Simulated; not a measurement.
# Pulling apart: apex to apex contact, between Pt (111) faces with pyramids, part 2 of 6

Aim: conductance and force as the electrodes are drawn apart.

The experiment to be reproduced. Histograms of clean platinum break junctions at 4.2 K peak at 1.4 to 1.8 G0 for contacts of one atom (Smit et al., Nature (2002), arXiv:cond-mat/0208407).

DFT PBE, plane waves, PAW; relaxation of a junction, electrodes held but for their tips (the session's first sound run).

So far. Step 2 (Relaxing the junction, displacement -1 Å): The largest force component on a free atom ends at 0.036 eV/Å, under the limit of 0.06. 

## Step 3: The open system, displacement -1 Å

This step: DFT PBE, plane waves, PAW; transmission of a junction between electrodes.

The cell is now read as a scatterer between two semi-infinite leads, named by two sites one period apart. The scattering states in its self-consistent potential are matched to the leads' states at each energy. A mesh across the current samples the surface zone of the faces.

The input, input.yaml:

```yaml
crystal:
  lattice:
    - [8.4216417639, 0.0, 0.0]
    - [4.210820882, 7.2933557091, 0.0]
    - [0.0, 0.0, 21.8343263677]
  atoms:
    - { symbol: Pt, position: [0.722222222, 0.722222222, 2.0e-10] }
    - { symbol: Pt, position: [0.722222222, 0.055555556, 2.0e-10] }
    - { symbol: Pt, position: [0.722222222, 0.388888889, 2.0e-10] }
    - { symbol: Pt, position: [0.055555556, 0.722222222, 2.0e-10] }
    - { symbol: Pt, position: [0.0555555557, 0.0555555557, 2.0e-10] }
    - { symbol: Pt, position: [0.0555555557, 0.3888888887, 2.0e-10] }
    - { symbol: Pt, position: [0.388888889, 0.722222222, 2.0e-10] }
    - { symbol: Pt, position: [0.3888888887, 0.0555555557, 2.0e-10] }
    - { symbol: Pt, position: [0.388888889, 0.388888889, 2.0e-10] }
    - { symbol: Pt, position: [0.8333333333, 0.8333333333, 0.1049760152] }
    - { symbol: Pt, position: [0.833333333, 0.166666667, 0.1049760152] }
    - { symbol: Pt, position: [0.833333333, 0.5, 0.1049760152] }
    - { symbol: Pt, position: [0.166666667, 0.833333333, 0.1049760152] }
    - { symbol: Pt, position: [0.1666666667, 0.1666666667, 0.1049760152] }
    - { symbol: Pt, position: [0.166666667, 0.5, 0.1049760152] }
    - { symbol: Pt, position: [0.5, 0.833333333, 0.1049760152] }
    - { symbol: Pt, position: [0.5, 0.166666667, 0.1049760152] }
    - { symbol: Pt, position: [0.5, 0.5, 0.1049760152] }
    - { symbol: Pt, position: [0.9444444443, 0.9444444443, 0.2099520297] }
    - { symbol: Pt, position: [0.944444444, 0.277777778, 0.2099520297] }
    - { symbol: Pt, position: [0.9444444443, 0.6111111113, 0.2099520297] }
    - { symbol: Pt, position: [0.277777778, 0.944444444, 0.2099520297] }
    - { symbol: Pt, position: [0.277777778, 0.277777778, 0.2099520297] }
    - { symbol: Pt, position: [0.277777778, 0.611111111, 0.2099520297] }
    - { symbol: Pt, position: [0.6111111113, 0.9444444443, 0.2099520297] }
    - { symbol: Pt, position: [0.611111111, 0.277777778, 0.2099520297] }
    - { symbol: Pt, position: [0.611111111, 0.611111111, 0.2099520297] }
    - { symbol: Pt, position: [0.386208551, 0.386208551, 0.3060447878] }
    - { symbol: Pt, position: [0.7275828981, 0.386208551, 0.3060447878] }
    - { symbol: Pt, position: [0.386208551, 0.7275828981, 0.3060447878] }
    - { symbol: Pt, position: [0.5, 0.5, 0.3935477643] }
    - { symbol: Pt, position: [0.5, 0.5, 0.501476221] }
    - { symbol: Pt, position: [0.613791449, 0.613791449, 0.5889791976] }
    - { symbol: Pt, position: [0.2724171019, 0.613791449, 0.5889791976] }
    - { symbol: Pt, position: [0.613791449, 0.2724171019, 0.5889791976] }
    - { symbol: Pt, position: [0.388888889, 0.388888889, 0.6850719557] }
    - { symbol: Pt, position: [0.388888889, 0.722222222, 0.6850719557] }
    - { symbol: Pt, position: [0.3888888887, 0.0555555557, 0.6850719557] }
    - { symbol: Pt, position: [0.722222222, 0.388888889, 0.6850719557] }
    - { symbol: Pt, position: [0.722222222, 0.722222222, 0.6850719557] }
    - { symbol: Pt, position: [0.722222222, 0.055555556, 0.6850719557] }
    - { symbol: Pt, position: [0.0555555557, 0.3888888887, 0.6850719557] }
    - { symbol: Pt, position: [0.055555556, 0.722222222, 0.6850719557] }
    - { symbol: Pt, position: [0.0555555557, 0.0555555557, 0.6850719557] }
    - { symbol: Pt, position: [0.5, 0.5, 0.7900479702] }
    - { symbol: Pt, position: [0.5, 0.833333333, 0.7900479702] }
    - { symbol: Pt, position: [0.5, 0.166666667, 0.7900479702] }
    - { symbol: Pt, position: [0.833333333, 0.5, 0.7900479702] }
    - { symbol: Pt, position: [0.8333333333, 0.8333333333, 0.7900479702] }
    - { symbol: Pt, position: [0.833333333, 0.166666667, 0.7900479702] }
    - { symbol: Pt, position: [0.166666667, 0.5, 0.7900479702] }
    - { symbol: Pt, position: [0.166666667, 0.833333333, 0.7900479702] }
    - { symbol: Pt, position: [0.1666666667, 0.1666666667, 0.7900479702] }
    - { symbol: Pt, position: [0.611111111, 0.611111111, 0.8950239852] }
    - { symbol: Pt, position: [0.6111111113, 0.9444444443, 0.8950239852] }
    - { symbol: Pt, position: [0.611111111, 0.277777778, 0.8950239852] }
    - { symbol: Pt, position: [0.9444444443, 0.6111111113, 0.8950239852] }
    - { symbol: Pt, position: [0.9444444443, 0.9444444443, 0.8950239852] }
    - { symbol: Pt, position: [0.944444444, 0.277777778, 0.8950239852] }
    - { symbol: Pt, position: [0.277777778, 0.611111111, 0.8950239852] }
    - { symbol: Pt, position: [0.277777778, 0.944444444, 0.8950239852] }
    - { symbol: Pt, position: [0.277777778, 0.277777778, 0.8950239852] }
kpoints:
  mp_grid: { grid: [4, 4, 1] }
scf:
  occupations: { method: fermi_dirac, width: 0.1 }
hamiltonian:
  xc: pbe
output:
  transmission:
    leads: [[53, 0]]
    e_range: [-0.28, 0.28]
    de: 0.035
    kmesh: [4, 4]
  write_potential: true
  write_density: true
  volumetric_format: npy
```

On the command line:

```bash
> dft run input.yaml --threads 8 --pin off --max-ram 20480MiB --backend cpu --events-out ev --progress --plain --runs-dir out
```

Numbers of over 12 decimals in the logs are rounded to 6 here.

Output:

```text
[...]
Crystal: 62 atoms, lattice volume = 1341.109 Å³
Basis set: ecut = 420 eV, 26167 PW (Γ)
Bands: 670, of which v1, the nominal top of the filled ones, is band 558 counted from 1 (557 counted from 0)
Symmetry: 12 space group operations
[...]
k-points: 4 of 16
[...]
SCF iter   1: F=—  HF=-776411.927793 eV  |F-HF|=—  |Δ(HF+E_count)|=         —  Δρ=1.74e-2  dr2=7.88e1  ethr=1.77e-3  ⟨swp⟩=6.5  Hψ=9480  notcnv=0  defer=191
[...]
SCF iter  11: F=-776411.376412 eV  HF=-776411.376412 eV  |F-HF|=5.80e-8  |Δ(HF+E_count)|=   2.79e-8  Δρ=1.57e-6  dr2=6.98e-8  ethr=8.96e-12  ⟨swp⟩=11.8  Hψ=10177  notcnv=0
SCF 1 converged in 11 iterations: F = -776411.376412 eV  dr2 = 6.98e-8
[...]
transmission: 19 of 156 steps passed
transmission: 34 of 156 steps passed
[...]
transmission: 156 of 156 steps passed
WARN: The output density's exchange-correlation potential varies sharply where the density is thin. Do not read a vacuum level from v_tot or v_xc, or from such a field of the output density. On a cell that repeats whose density bears no net charge and no dipole along the vacuum's axis use v_es (v_loc + v_h of the components); under efield.dipole_correction with no amplitude use v_es + v_field, which holds any externa [...]
SCF converged after 11 iterations
Free energy (F): -776411.376412 eV
[...]
Internal energy: -776407.869624 eV  (E = F + TS)
E sigma→0 (E₀):  -776409.623018 eV
Entropy (-TS):   -3.506787 eV (-56.561 meV/atom)
Fermi energy:    14.559708 eV
[...]
--- Band table (eV) ---
  k-point 0: bands = [... 554 lower, 14.1879, 14.2633, 14.2668, 14.2668, 14.2739, 14.2739, 14.2739, 14.2905, ... 108 higher]
  k-point 1: bands = [... 554 lower, 14.4413, 14.4594, 14.4708, 14.4823, 14.4877, 14.5097, 14.5108, 14.5344, ... 108 higher]
  k-point 2: bands = [... 554 lower, 14.5590, 14.5762, 14.5924, 14.6025, 14.6555, 14.6762, 14.6801, 14.6978, ... 108 higher]
  k-point 3: bands = [... 554 lower, 14.5147, 14.5589, 14.5683, 14.6202, 14.6258, 14.6505, 14.6594, 14.6645, ... 108 higher]
--- Transmission ---
  basis      : 547 plane waves across, 39 finite elements along
  points     : 4, standing for a mesh of 4 x 4
  filling    : by the input's occupations and mesh, since the crystals that have channels conduct as metals do. If one of these is a semiconductor, that mesh has misplaced its level
  energies   : 17 from -0.280000 to 0.280000 eV about the Fermi level, 0.035000 eV apart; the leads are filled to 0.000000 eV, and channels, transmission and decay are at 0.000000 eV
  crystal 0  : Pt9, at the sites [53, 0], period 2.2921 Å, over 13.75 Å; its Hamiltonian steps by up to 65.5 meV: too much for a lead, lay more layers or, if its atoms are ordered, name the step of that order
    offset         : up to 0.0000 Å between an atom of the period and one for which it stands
    filled         : 23.1 meV over the level at which it is neutral
    channels       : 1.643750e1 a spin
    conductance    : 1.8648e15 S/m² at 300 K; may be off by some 0.4 % by where its bands' edges are placed, 14.8 % from the k-mesh, 4.4 % from the distance to neutral
  junction   : crystal 0 to crystal 0, -0.45 to 19.09 Å
    transmission   : 2.190211e0 a spin
    conductance    : 2.8764e14 S/m² at 300 K (2.9827e14 on every other point, 2.8615e14 on every other energy)
    error estimate : 0.5 % from the energy spacing and 39.1 % from band edges of the leads and from resonances (wavevectors taken as independent; lower de), 8.9 % from the k-mesh, 42.7 % from the steps of its leads' Hamiltonians or their offsets (lay more layers), 2.4 % from the distance to neutral
    resistance     : 2.9479e-3 Ω µm² beyond half of each lead's own
```

It took 29 min on 8 threads of Arm Neoverse V1, shared host; peak memory 13 GiB.

In the SCF lines HF is the Harris–Foulkes energy and dr2 the Hartree energy of the density residual, in eV; the loop may stop once dr2 is under the threshold and the program's other checks hold. Hψ counts applications of the Hamiltonian.

Numbers from this step:

* energy at zero smearing: -776409.6230 eV
* transmission at the energy nearest the Fermi level, one spin: 2.190
* step of the lead's Hamiltonian: 65.5 meV
* conductance of the junction: 2.280 G₀
* conductance of the bulk lead, a 3×3 cell, mean over the mesh: 14.78 G₀
* channels of the bulk lead, one spin, mean over the mesh: 16.44

Table of transmission, one spin by energy, zero at the Fermi level:

```csv
energy (eV),"transmission, one spin"
-0.280,2.49
-0.245,2.39
-0.210,2.45
-0.175,2.67
-0.140,2.60
-0.105,2.49
-0.070,2.50
-0.035,2.39
0.000,2.19
0.035,2.15
0.070,2.35
0.105,2.40
0.140,2.24
0.175,2.41
0.210,2.42
0.245,2.39
0.280,2.41
```

The open channels of the lead, one spin by energy, zero at the Fermi level:

```csv
energy (eV),"open channels of the lead, one spin"
-0.280,17.4
-0.245,16.6
-0.210,17
-0.175,18.1
-0.140,17.4
-0.105,16.6
-0.070,16.2
-0.035,15.5
0.000,16.4
0.035,12.9
0.070,12.6
0.105,11.8
0.140,10.7
0.175,11.1
0.210,11.1
0.245,8.81
0.280,8.06
```

The planar mean of the electrostatic potential energy, less the Fermi level oscillates, so the rows of the table below give means over windows of 2.33 Å about each position, cut where the curve ends. Its maxima inside the range that stand out by 2 % of the span (Å: eV): 1.2: -0.0777, 3.5: -0.0486, 5.8: 1.23, 7.9: 3.31, 9.8: 4.90, 11.8: 3.30, 13.7: 1.15, 16.2: -0.0689, 18.3: -0.153, 20.7: -0.0860. Its minima: 2.3: -23.5, 4.5: -23.3, 6.7: -4.04, 8.6: 2.23, 10.9: 2.24, 12.8: -4.01, 15.0: -23.4, 17.3: -23.4, 19.5: -23.5.

Table of planar mean of the electrostatic potential energy, less the Fermi level by z; means over each step:

```csv
z (Å),"planar mean of the electrostatic potential energy, less the Fermi level (eV)"
1.17,-11.7
3.50,-11.7
5.83,-5.76
8.16,2.15
10.48,3.52
12.82,-0.579
15.14,-11.2
17.48,-11.4
19.80,-11.4
```

By hand: the program gives 2.8764 × 10^14 S/m² over the cell's cross-section of 61.42 Å² = 6.142 × 10^-19 m², so one cell conducts 1.767 × 10^-4 S. Divided by G0 = 2e²/h = 7.748 × 10^-5 S this is 2.28 G0, a resistance of 5.66 kΩ.

The conductance is 2.28 G₀. The lead's Hamiltonian steps by 65.5 meV, which the program calls too much for a lead. The largest term of the program's error estimate is 43 %, from the steps of its leads' Hamiltonians or their offsets.

## Step 4: Relaxing the junction, displacement -0.7 Å

This step: DFT PBE, plane waves, PAW; relaxation of a junction, electrodes held but for their tips.

The electrodes are moved to a displacement of -0.7 Å, starting from the last relaxed geometry, with the added length put in thirds behind each tip atom and into one gap between the tips; the free atoms then relax.

The cell differs from the one that the last finished run ended in (c 21.834 → 22.134 Å).

The input, input.yaml:

```yaml
crystal:
  lattice:
    - [8.4216417639, 0.0, 0.0]
    - [4.210820882, 7.2933557091, 0.0]
    - [0.0, 0.0, 22.1343263677]
  atoms:
    - { symbol: Pt, position: [0.722222222, 0.722222222, 0.0] }
    - { symbol: Pt, position: [0.722222222, 0.055555556, 0.0] }
    - { symbol: Pt, position: [0.722222222, 0.388888889, 0.0] }
    - { symbol: Pt, position: [0.055555556, 0.722222222, 0.0] }
    - { symbol: Pt, position: [0.055555556, 0.055555556, 0.0] }
    - { symbol: Pt, position: [0.055555556, 0.388888889, 0.0] }
    - { symbol: Pt, position: [0.388888889, 0.722222222, 0.0] }
    - { symbol: Pt, position: [0.388888889, 0.055555556, 0.0] }
    - { symbol: Pt, position: [0.388888889, 0.388888889, 0.0] }
    - { symbol: Pt, position: [0.833333333, 0.833333333, 0.103553211] }
    - { symbol: Pt, position: [0.833333333, 0.166666667, 0.103553211] }
    - { symbol: Pt, position: [0.833333333, 0.5, 0.103553211] }
    - { symbol: Pt, position: [0.166666667, 0.833333333, 0.103553211] }
    - { symbol: Pt, position: [0.166666667, 0.166666667, 0.103553211] }
    - { symbol: Pt, position: [0.166666667, 0.5, 0.103553211] }
    - { symbol: Pt, position: [0.5, 0.833333333, 0.103553211] }
    - { symbol: Pt, position: [0.5, 0.166666667, 0.103553211] }
    - { symbol: Pt, position: [0.5, 0.5, 0.103553211] }
    - { symbol: Pt, position: [0.944444444, 0.944444444, 0.207106422] }
    - { symbol: Pt, position: [0.944444444, 0.277777778, 0.207106422] }
    - { symbol: Pt, position: [0.944444444, 0.611111111, 0.207106422] }
    - { symbol: Pt, position: [0.277777778, 0.944444444, 0.207106422] }
    - { symbol: Pt, position: [0.277777778, 0.277777778, 0.207106422] }
    - { symbol: Pt, position: [0.277777778, 0.611111111, 0.207106422] }
    - { symbol: Pt, position: [0.611111111, 0.944444444, 0.207106422] }
    - { symbol: Pt, position: [0.611111111, 0.277777778, 0.207106422] }
    - { symbol: Pt, position: [0.611111111, 0.611111111, 0.207106422] }
    - { symbol: Pt, position: [0.386208551, 0.386208551, 0.301896776] }
    - { symbol: Pt, position: [0.727582898, 0.386208551, 0.301896776] }
    - { symbol: Pt, position: [0.386208551, 0.727582898, 0.301896776] }
    - { symbol: Pt, position: [0.5, 0.5, 0.392731641] }
    - { symbol: Pt, position: [0.5, 0.5, 0.503715148] }
    - { symbol: Pt, position: [0.613791449, 0.613791449, 0.594550013] }
    - { symbol: Pt, position: [0.272417102, 0.613791449, 0.594550013] }
    - { symbol: Pt, position: [0.613791449, 0.272417102, 0.594550013] }
    - { symbol: Pt, position: [0.388888889, 0.388888889, 0.689340367] }
    - { symbol: Pt, position: [0.388888889, 0.722222222, 0.689340367] }
    - { symbol: Pt, position: [0.388888889, 0.055555556, 0.689340367] }
    - { symbol: Pt, position: [0.722222222, 0.388888889, 0.689340367] }
    - { symbol: Pt, position: [0.722222222, 0.722222222, 0.689340367] }
    - { symbol: Pt, position: [0.722222222, 0.055555556, 0.689340367] }
    - { symbol: Pt, position: [0.055555556, 0.388888889, 0.689340367] }
    - { symbol: Pt, position: [0.055555556, 0.722222222, 0.689340367] }
    - { symbol: Pt, position: [0.055555556, 0.055555556, 0.689340367] }
    - { symbol: Pt, position: [0.5, 0.5, 0.792893578] }
    - { symbol: Pt, position: [0.5, 0.833333333, 0.792893578] }
    - { symbol: Pt, position: [0.5, 0.166666667, 0.792893578] }
    - { symbol: Pt, position: [0.833333333, 0.5, 0.792893578] }
    - { symbol: Pt, position: [0.833333333, 0.833333333, 0.792893578] }
    - { symbol: Pt, position: [0.833333333, 0.166666667, 0.792893578] }
    - { symbol: Pt, position: [0.166666667, 0.5, 0.792893578] }
    - { symbol: Pt, position: [0.166666667, 0.833333333, 0.792893578] }
    - { symbol: Pt, position: [0.166666667, 0.166666667, 0.792893578] }
    - { symbol: Pt, position: [0.611111111, 0.611111111, 0.896446789] }
    - { symbol: Pt, position: [0.611111111, 0.944444444, 0.896446789] }
    - { symbol: Pt, position: [0.611111111, 0.277777778, 0.896446789] }
    - { symbol: Pt, position: [0.944444444, 0.611111111, 0.896446789] }
    - { symbol: Pt, position: [0.944444444, 0.944444444, 0.896446789] }
    - { symbol: Pt, position: [0.944444444, 0.277777778, 0.896446789] }
    - { symbol: Pt, position: [0.277777778, 0.611111111, 0.896446789] }
    - { symbol: Pt, position: [0.277777778, 0.944444444, 0.896446789] }
    - { symbol: Pt, position: [0.277777778, 0.277777778, 0.896446789] }
kpoints:
  mp_grid: { grid: [2, 2, 1] }
scf:
  occupations: { method: fermi_dirac, width: 0.1 }
hamiltonian:
  xc: pbe
relax:
  constraints:
    - { sites: [0, 1, 2, 3, 4, 5, 6, 7, 8, 9, 10, 11, 12, 13, 14, 15, 16, 17, 18, 19, 20, 21, 22, 23, 24, 25, 26, 35, 36, 37, 38, 39, 40, 41, 42, 43, 44, 45, 46, 47, 48, 49, 50, 51, 52, 53, 54, 55, 56, 57, 58, 59, 60, 61] }
  f_tol: 0.06
  max_steps: 35
basis:
  ecutwfc: "350 eV"
```

Output:

```text
[...]
Crystal: 62 atoms, lattice volume = 1359.535 Å³
Basis set: ecut = 350 eV, 20125 PW (Γ), exchange–correlation on 108×108×288 points (8 copies of the dense FFT grid, shifted against one another)
Bands: 670, of which v1, the nominal top of the filled ones, is band 558 counted from 1 (557 counted from 0)
Symmetry: 12 space group operations
[...]
k-points: 2 of 4
[...]
- { symbol: Pt, position: [0.055556, 0.055556, 0.0] }
    - { symbol: Pt, position: [0.055556, 0.388889, 0.0] }
    - { symbol: Pt, position: [0.388888889, 0.722222, 0.0] }
    - { symbol: Pt, position: [0.388889, 0.055556, 0.0] }
[...]
- { symbol: Pt, position: [0.944444, 0.277778, 0.896446789] }
    - { symbol: Pt, position: [0.277778, 0.611111111, 0.896446789] }
    - { symbol: Pt, position: [0.277778, 0.944444, 0.896446789] }
    - { symbol: Pt, position: [0.277778, 0.277778, 0.896446789] }
[key lines of the parts left out:]
SCF converged after 4 iterations
Free energy (F): -776413.365719 eV
Fermi energy:    14.254010 eV
```

Wall time 73 s (8 threads); peak memory 5.1 GiB; 9.3 min of CPU time.

Relaxation path:

```csv
step,energy less that of the first step (eV),largest force component (eV/Å)
1,0.0000,0.4728
2,-0.0967,0.4823
3,-0.1128,0.0161
4,-0.1128,0.0162
```

Forces are held to the 12 operations that the run works with; a distortion that breaks them can't arise in this run.

The atoms that moved most (Å):

```csv
atom,dx,dy,dz,length
Pt30,0.000,-0.051,0.032,0.060
Pt33,-0.044,-0.026,-0.032,0.060
Pt35,0.000,0.051,-0.032,0.060
Pt28,0.044,0.026,0.032,0.060
Pt34,0.044,-0.026,-0.032,0.060
Pt29,-0.044,0.026,0.032,0.060
Pt32,0.000,0.000,-0.029,0.029
Pt31,0.000,0.000,0.029,0.029
```

By hand: the energy changes by -0.1287 eV over 0.30 Å, a mean force of -0.429 eV/Å × 1.602 = -0.69 nN, on the relaxations' thin mesh.

The largest force component on a free atom ends at 0.016 eV/Å, under the limit of 0.06. 

[end of part 2 of 6]

[Logs are printed without paths, hosts, clocks, repeated set-up lines and the standing remarks that a program may print on its own settings, such as how far it seeks lower states.]

[Hosts, paths, dates, database ids (printed as entryN), source tags and the programs' standing remarks are cut or masked in the printed files.]
